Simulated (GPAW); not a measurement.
# BaTiO3: what the settings do to the optical spectrum, part 2 of 2

How far do the settings move the optical read-outs of BaTiO3?

GPAW 26.7.0; DFT, PBE, plane-wave PAW (GPAW data sets), scalar-relativistic, RPA, optical limit.

So far. Step 6 (Scissors of 1.2 eV): ε∞ goes from 6.13 to 5.24 and the main peak goes from 4.01 to 5.21 eV, at about the same cost with the bands' step included (this step alone took 32 s, against 32 s).

**7. Scissors of 1.6 eV (continued)**

The runs together, line E ∥ x. Im ε, E ∥ x against photon energy; read off at these points:

```csv
photon energy (eV),base run,scissors of 1.6 eV
0.00,0,0
0.50,0.0371,0.0124
1.00,0.0870,0.0262
1.50,0.191,0.0431
2.00,0.757,0.0665
2.50,1.83,0.104
3.00,3.34,0.183
3.34,5.08,0.358
3.50,4.51,0.603
4.00,7.32,1.47
4.50,5.61,2.92
5.00,3.86,4.96
5.50,2.72,7.05
5.61,2.65,7.35
6.00,3.04,6.27
6.50,3.14,3.96
7.00,4.38,2.81
7.21,4.69,2.67
7.50,3.97,3.17
8.00,3.47,3.07
8.39,4.62,4.45
8.50,4.52,4.41
8.83,4.47,4.69
9.00,4.56,4.29
9.50,3.70,3.64
10.00,3.75,4.59
10.50,3.72,4.50
11.00,2.52,3.68
11.50,2.27,3.89
12.00,1.75,3.76
12.50,1.25,2.55
13.00,0.880,2.41
13.50,0.716,1.89
```

ε∞ goes from 6.13 to 5.02 and the main peak goes from 4.01 to 5.61 eV, at about the same cost with the bands' step included (this step alone took 32 s, against 32 s).

**8. Scissors of 2 eV**

df.py reads:

```python
from gpaw.response.df import DielectricFunction

df = DielectricFunction('full.gpw', frequencies={'type': 'nonlinear', 'domega0': 0.03, 'omega2': 8},
                        ecut=50,
                        eta=0.15,
                        nbands=68,
                        eshift=2.0,
                        txt='df.txt')
for direction in ['x', 'z']:
    df.get_dielectric_function(xc='RPA', direction=direction, filename=f'df_{direction}.csv')
```

Run with:

```
$ OMP_NUM_THREADS=1 python df.py
```

The log of the run:

```text
Using integrator: PointIntegrator
NonLinearFrequencyDescriptor(from 0.000 to 99.342 eV, 540 points)
Nonperiodic BCs:  [False False False]
Using integrator: PointIntegrator
NonLinearFrequencyDescriptor(from 0.000 to 99.342 eV, 540 points)
Nonperiodic BCs:  [False False False]

Calculating chi0 body with:
    Ground state adapter containing:
    Number of spins: 1
    Number of kpoints: 512
    Number of irreducible kpoints: 75
    Number of completely occupied states: 20
    Number of partially occupied states: 20

    Linear response parametrization:
    q_c: [0.0, 0.0, 0.0]
[...]
Calculating chi0 optical extensions with:
    Ground state adapter containing:
    Number of spins: 1
    Number of kpoints: 512
    Number of irreducible kpoints: 75
    Number of completely occupied states: 20
    Number of partially occupied states: 20

    Linear response parametrization:
    Number of frequency points: 540
    Planewave cutoff: 50.0
    Number of bands: 68
    Number of planewaves: 57
    Broadening (eta): 0.15
Integrating chi0 head and wings.

Symmetries of q_c:
    Direct symmetries (Uq -> q): 16
    Indirect symmetries (TUq -> q): 0
In total 16 allowed symmetries.

75 groups of equivalent kpoints. 85.3515625% reduction.

Integral kind: spectral function wings
```

The job ended after 32 s (1 thread of Arm Neoverse V2, shared host; peak memory 0.37 GiB).

This step gave:

| Property | Result |
| --- | --- |
| electronic dielectric constant ε∞, mean over x, y and z (by symmetry where fewer were run) | 4.827 |
| main peak of Im epsilon, first axis | 6.015 eV |

The runs together, line E ∥ x. The Im ε, E ∥ x by photon energy; read off at these points:

```csv
photon energy (eV),base run,scissors of 2 eV
0.000,0,0
0.250,0.0179,0.00502
0.500,0.0371,0.0101
0.750,0.0592,0.0155
1.000,0.0870,0.0212
1.250,0.126,0.0274
1.500,0.191,0.0343
1.750,0.348,0.0421
2.000,0.757,0.0513
2.250,1.08,0.0623
2.500,1.83,0.0759
2.750,2.61,0.0936
3.000,3.34,0.118
3.250,4.66,0.154
3.343,5.09,0.172
3.500,4.51,0.216
3.750,5.80,0.373
4.000,7.32,0.778
4.250,6.96,1.10
4.500,5.61,1.85
4.750,4.10,2.63
5.000,3.86,3.36
5.250,2.97,4.67
5.500,2.72,4.55
5.750,3.00,5.83
6.000,3.04,7.35
6.250,3.07,6.98
6.500,3.14,5.64
6.750,4.36,4.14
7.000,4.38,3.89
7.210,4.69,3.12
7.250,4.65,2.99
7.500,3.97,2.74
7.750,3.93,3.00
8.000,3.47,3.05
8.250,4.23,3.09
8.392,4.62,3.06
8.500,4.52,3.16
8.750,4.46,4.36
9.000,4.56,4.40
9.218,4.21,4.69
9.250,4.07,4.65
9.500,3.70,3.99
9.750,3.87,3.95
10.000,3.75,3.48
10.250,3.37,4.22
10.500,3.72,4.52
10.750,2.77,4.47
11.000,2.52,4.55
11.250,2.58,4.08
11.500,2.27,3.70
11.750,2.16,3.87
12.000,1.75,3.75
12.250,1.45,3.37
12.500,1.25,3.75
12.750,1.01,2.77
13.000,0.880,2.53
13.250,0.834,2.59
13.500,0.716,2.29
13.750,0.719,2.16
```

ε∞ goes from 6.13 to 4.83 and the main peak goes from 4.01 to 6.01 eV, at about the same cost with the bands' step included (this step alone took 32 s, against 32 s).

The most distinct maxima of the Im ε, E ∥ x (base run) lie at 4.02, 7.21 and 8.39 eV, the highest at 4.02 eV. 

**9. The ladder**

Times include the step that made the bands; memory is that of the last step alone.

Times are for 1 thread of Arm Neoverse V2, shared host. The runs compared:

```csv
no.,run,"electronic dielectric constant ε∞, mean over x, y and z (by symmetry where fewer were run)","main peak of Im epsilon, first axis (eV)",time,memory (GiB)
1,"dielectric function, RPA",6.130,4.011,4.9 min,0.37
2,scissors of 0.4 eV,5.783,4.412,4.9 min,0.37
3,scissors of 0.8 eV,5.491,4.810,4.9 min,0.37
4,scissors of 1.2 eV,5.240,5.213,4.9 min,0.37
5,scissors of 1.6 eV,5.021,5.614,4.9 min,0.37
6,scissors of 2 eV,4.827,6.015,4.9 min,0.37
```

**10. Results**

```json
{"electronic dielectric constant ε∞, mean over x, y and z (by symmetry where fewer were run) (RPA)": "6.13", "main peak of Im epsilon, first axis": "4.01 eV"}
```

In words: ε∞ moves most in “scissors of 2 eV” (-21 %), “scissors of 1.6 eV” (-18 %) and “scissors of 1.2 eV” (-15 %). On the mesh the gap is 1.77 eV and the least direct gap 1.91 eV, so on this mesh the band edges lie at different points. Across the runs of step 9 the electronic dielectric constant ε∞, mean over x, y and z (by symmetry where fewer were run) runs from 4.83 (scissors of 2 eV) to 6.13 (dielectric function, RPA). Excitons and phonon-assisted transitions are missing; PBE gaps are as a rule too small, which pulls the onset down and ε∞ up. Spin-orbit coupling is left out although heavy atoms are present. The sum runs over mesh points, so small or evenly spaced maxima can still be ripples of the mesh. In this version of GPAW the matrix elements of the optical limit are incomplete, which can lower ε − 1 by up to a tenth where first-row anions or d states rule, and shift it by more in d metals.

[Machine, clock and banner lines and Python warnings are left out of the logs.]

[Logs are printed without paths, hosts, clocks, repeated set-up lines and the standing remarks that a program may print on its own settings, such as how far it seeks lower states.]

[Hosts, paths, dates, database ids (printed as entryN), source tags and the programs' standing remarks are cut or masked in the printed files.]
